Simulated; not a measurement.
# Calculated records

### Cu2S (Fm-3m): phonons and vibrational spectra

It takes space group Fm-3m (No. 225, cubic). The conventional cell has a = 5.471 Å, b = 5.471 Å, c = 5.471 Å, α = 90.00°, β = 90.00°, γ = 90.00°. Nearest to Cu lie 4 S at 2.37 Å. S has 8 Cu at 2.37 Å nearest. Farther neighbours and most contacts between anions are not listed.

```xyz
3
Lattice="0.0000 2.7356 2.7356 2.7356 0.0000 2.7356 2.7356 2.7356 0.0000" Properties=species:S:1:pos:R:3 pbc="T T T"
Cu    4.1033    4.1033    4.1033
Cu    1.3678    1.3678    1.3678
S     0.0000    0.0000    0.0000
```

* method: DFT PBEsol, scalar-relativistic, plane waves, PAW; PAW set soft_1
* program: unnamed code
* settings of one run: cutoff 420 eV, 16×16×16 k-mesh, 4×4×4 q-mesh, Methfessel-Paxton occupations, smearing width 0.2 eV, PAW set soft 1
* cost: 4 runs, 32 min in all on 4 threads of Arm Neoverse V2, shared host (the runs of this entry)
* notes: The program’s warnings: eigensolver not converged, phonon interpolation lacks dipole term and phonon interpolation lacks quadrupole term. With no gap, or one that is small against the smearing, the frequencies hang on the k mesh and the smearing, most of all near Kohn anomalies. The PAW files were made for PBE and serve the other functionals too. A phonon run warned that its eigensolver left some bands unconverged in a pass. These are harmonic frequencies at zero temperature: anharmonic shifts, linewidths and thermal expansion are left out.
* space group after relaxation (within 0.01 Å): Fm-3m
* volume per atom: 13.6 Å³
* electronic character: no gap on this mesh
* highest optical mode at the zone centre (no LO-TO term): 122 cm⁻¹
* lowest optical zone-centre mode: 81.4 cm⁻¹
* lowest mode on the q mesh (acoustic modes at Γ apart): 24.7 cm⁻¹
* highest frequency on the path or at a solved wavevector: 313 cm⁻¹
* zero-point energy per atom: 25.6 meV
* heat capacity at 300 K: 23.7 J/(mol atoms K)
* vibrational entropy at 300 K: 41.3 J/(mol atoms K)
* Debye temperature (second moment): 304 K
* imaginary modes on the 4×4×4 q mesh: none

The structure is a minimum as far as tested: no mode is imaginary at the 8 irreducible wavevectors of the 4×4×4 mesh, and the softest away from the acoustic zeros lies at 25 cm⁻¹. The optical modes at Γ span 81 to 122 cm⁻¹.

[Logs are printed without paths, hosts, clocks, repeated set-up lines and the standing remarks that a program may print on its own settings, such as how far it seeks lower states.]

[Hosts, paths, dates, database ids (printed as entryN), source tags and the programs' standing remarks are cut or masked in the printed files.]
